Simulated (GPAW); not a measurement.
## MgCdTe2 (P-4m2): G0W0 on several meshes in GPAW

How does the mesh move the gap of MgCdTe2 (P-4m2)?

Main program and level: GPAW 26.7.0; LDA and many-body steps on it, plane waves.

Most raw output is cut from this account.

**1. Starting point**

It takes space group P-4m2 (No. 115, tetragonal). Conventional cell: a = 4.614 Å, b = 4.614 Å, c = 6.490 Å, α = 90.00°, β = 90.00°, γ = 90.00°. Mg has 4 Te at 2.80 Å nearest. Nearest to Cd lie 4 Te at 2.84 Å. Nearest to Te lie 2 Mg at 2.80 Å and 2 Cd at 2.84 Å. Farther neighbours and most contacts between anions are not listed.

Coordinates:

```cif
data_structure
_symmetry_space_group_name_H-M 'P 1'
_symmetry_Int_Tables_number 1
_cell_length_a 4.6136
_cell_length_b 4.6136
_cell_length_c 6.4905
_cell_angle_alpha 90.000
_cell_angle_beta 90.000
_cell_angle_gamma 90.000
_cell_volume 138.15
loop_
_atom_site_label
_atom_site_type_symbol
_atom_site_fract_x
_atom_site_fract_y
_atom_site_fract_z
_atom_site_occupancy
Mg1 Mg 0.50000 0.50000 0.50000 1
Cd2 Cd 0.00000 0.00000 0.00000 1
Te3 Te 0.00000 0.50000 0.25545 1
Te4 Te 0.50000 0.00000 0.74455 1
```

The cell and positions are those that the Materials Project relaxed with its own functionals (PBE, PBE+U or r2SCAN), kept fixed. Spin-orbit coupling is left out unless a step names it.

**2. Empty states on the mesh, 2×2×2 mesh, 474 bands**

This step: GPAW 26.7.0; DFT, LDA, plane waves, PAW.

The sums over transitions need many empty states on a uniform mesh; this step solves for them.

Input file run.py:

```python
import json
import numpy as np
from gpaw.mpi import world
from gpaw import GPAW

calc = GPAW('gs.gpw').fixed_density(kpts={'size': (2, 2, 2), 'gamma': True},
    parallel={'domain': 1, 'band': 1},
    txt='nscf.txt')
calc.diagonalize_full_hamiltonian(nbands=474)
calc.write('full.gpw', mode='all')
res = {}
kpts = calc.get_ibz_k_points()
res['kpts'] = kpts
res['eigenvalues'] = [calc.get_eigenvalues(kpt=k) for k in range(len(kpts))]
res['n_electrons'] = calc.get_number_of_electrons()

if world.rank == 0:
    with open('result.json', 'w') as f:
        json.dump(res, f, default=lambda x: x.tolist())
```

Launch:

```bash
mpirun -n 4 gpaw python run.py
```

Elapsed: 47 s, on 4 MPI ranks of Arm Neoverse V2, shared host; peak memory 3 GiB.

Numbers from this step:

- gap: 1.224 eV
- k of the valence top: 0, 0, 0
- k of the conduction bottom: 0, 0, 0
- least direct gap: 1.224 eV
- k points computed: 6
- lowest point of the top converged band, above the valence top: 120.5573 eV

On this mesh the gap is 1.224 eV.

**3. 2×2×2**

Now the one-shot GW correction: screening in the RPA, then the self-energy of the levels asked for.

This step: G0W0 on LDA, plane waves, PAW.

Input file run.py:

```python
import json
import numpy as np
from gpaw.mpi import world
from gpaw.response.g0w0 import G0W0

gw = G0W0('full.gpw',
    filename='gw',
    kpts=[0],
    bands=(15, 19),
    ecut=78,
    nbands=216,
    integrate_gamma='WS',
    ppa=True)
gw.calculate()
res = {mode: {k: v for k, v in r.items() if k != 'sigma_eskwn'}
       for mode, r in gw.all_results.items()}

if world.rank == 0:
    with open('result.json', 'w') as f:
        json.dump(res, f, default=lambda x: x.tolist())
```

Launch:

```bash
mpirun -n 4 gpaw python run.py
```

It took 20 s on 4 MPI ranks; peak memory 1.6 GiB.

This step gave:

```yaml
g0w0_gap_on_the_points_computed: 2.276 eV
least_direct_g0w0_gap_on_the_computed_points: 2.276 eV
z_at_the_valence_top: 0.7817
z_at_the_conduction_bottom: 0.7977
starting_gap_on_the_mesh: 1.224 eV
k_of_the_valence_top: 0, 0, 0
k_of_the_conduction_bottom: 0, 0, 0
```

The gap on the mesh goes from 1.22 eV to 2.28 eV, a correction of +1.05 eV.

**4. Empty states on the mesh, 2×2×1 mesh, 226 bands**

This step: DFT, LDA, plane waves, PAW.

Input file run.py:

```python
import json
import numpy as np
from gpaw.mpi import world
from gpaw import GPAW

calc = GPAW('gs.gpw').fixed_density(kpts={'size': (2, 2, 1), 'gamma': True},
    parallel={'domain': 1, 'band': 1},
    txt='nscf.txt')
calc.diagonalize_full_hamiltonian(nbands=226)
calc.write('full.gpw', mode='all')
res = {}
kpts = calc.get_ibz_k_points()
res['kpts'] = kpts
res['eigenvalues'] = [calc.get_eigenvalues(kpt=k) for k in range(len(kpts))]
res['n_electrons'] = calc.get_number_of_electrons()

if world.rank == 0:
    with open('result.json', 'w') as f:
        json.dump(res, f, default=lambda x: x.tolist())
```

Launch:

```bash
mpirun -n 3 gpaw python run.py
```

Wall time 24 s (3 MPI ranks); peak memory 2.2 GiB; 71 s of CPU time.

Numbers from this step:

```
gap                                                           : 1.224 eV
k of the valence top                                          : 0, 0, 0
k of the conduction bottom                                    : 0, 0, 0
least direct gap                                              : 1.224 eV
k points computed                                             : 3
lowest point of the top converged band, above the valence top : 67.6822 eV
```

On this mesh the gap is 1.224 eV.

**5. 2×2×1**

This step: G0W0 on LDA, plane waves, PAW.

Input file run.py:

```python
import json
import numpy as np
from gpaw.mpi import world
from gpaw.response.g0w0 import G0W0

gw = G0W0('full.gpw',
    filename='gw',
    kpts=[0],
    bands=(15, 19),
    ecut=78,
    nbands=216,
    integrate_gamma='WS',
    ppa=True)
gw.calculate()
res = {mode: {k: v for k, v in r.items() if k != 'sigma_eskwn'}
       for mode, r in gw.all_results.items()}

if world.rank == 0:
    with open('result.json', 'w') as f:
        json.dump(res, f, default=lambda x: x.tolist())
```

Launch:

```bash
mpirun -n 4 gpaw python run.py
```

Run time: 9 s. Hardware: 4 MPI ranks; peak memory 1.4 GiB; 36 s of CPU time.

This step gave:

```
G0W0 gap on the points computed              : 2.129 eV
least direct G0W0 gap on the computed points : 2.129 eV
Z at the valence top                         : 0.7752
Z at the conduction bottom                   : 0.7903
starting gap on the mesh                     : 1.224 eV
k of the valence top                         : 0, 0, 0
k of the conduction bottom                   : 0, 0, 0
```

Against G0W0 in GPAW (2×2×2 mesh, 216 bands, screening to 78 eV, Godby-Needs plasmon pole), the gap moves by −0.147 eV.

**6. The runs together**

Times are wall times on 4 MPI ranks of Arm Neoverse V2, shared host, good to a factor of about two.

| run | mesh | bands | screening cutoff (eV) | DFT gap (eV) | gap on the mesh (eV) | direct (eV) | time |
| --- | --- | --- | --- | --- | --- | --- | --- |
| 2×2×2 | 2×2×2 | 216 | 78 | 1.224 | 2.276 | 2.276 | 20 s |
| 2×2×1 | 2×2×1 | 216 | 78 | 1.224 | 2.129 | 2.129 | 9 s |

**7. Outcome**

```yaml
2x2x2: 2.276 eV
2x2x1: 2.129 eV
known_limits: not at the basis limit; no spin-orbit coupling; coarse k mesh
```

What this shows: 2×2×1: −0.147 eV against 2×2×2. Bands and cutoff are finite, so the gap is not at the basis limit. The miss can reach some tenths of an eV and take either sign; the mesh is an error of its own. These stock PAW sets were not made for GW; the filled d or f shell of Te lies in the frozen core, which bears on start and correction. In the G0W0 runs levels were corrected at 1 k point alone, so a gap called «on the mesh» is the least over those, and an edge elsewhere would be missed. The 2×2×2 mesh is coarse for this cell, which bears on the long-range parts of exchange and screening. Mesh or cutoff lie under what a gap needs, so these runs test behaviour and cost; their gaps are not to be quoted. The many-body steps are scalar-relativistic: spin-orbit coupling is not in them.

[Paths, hosts, dates, memory and timing lines, banners, echoed tables and standing remarks are left out of the program output.]

[Logs are printed without paths, hosts, clocks, repeated set-up lines and the standing remarks that a program may print on its own settings, such as how far it seeks lower states.]

[Runs of the session that timed out or met a known fault of the program may be left out.]

[Hosts, paths, dates, database ids (printed as entryN), source tags and the programs' standing remarks are cut or masked in the printed files.]
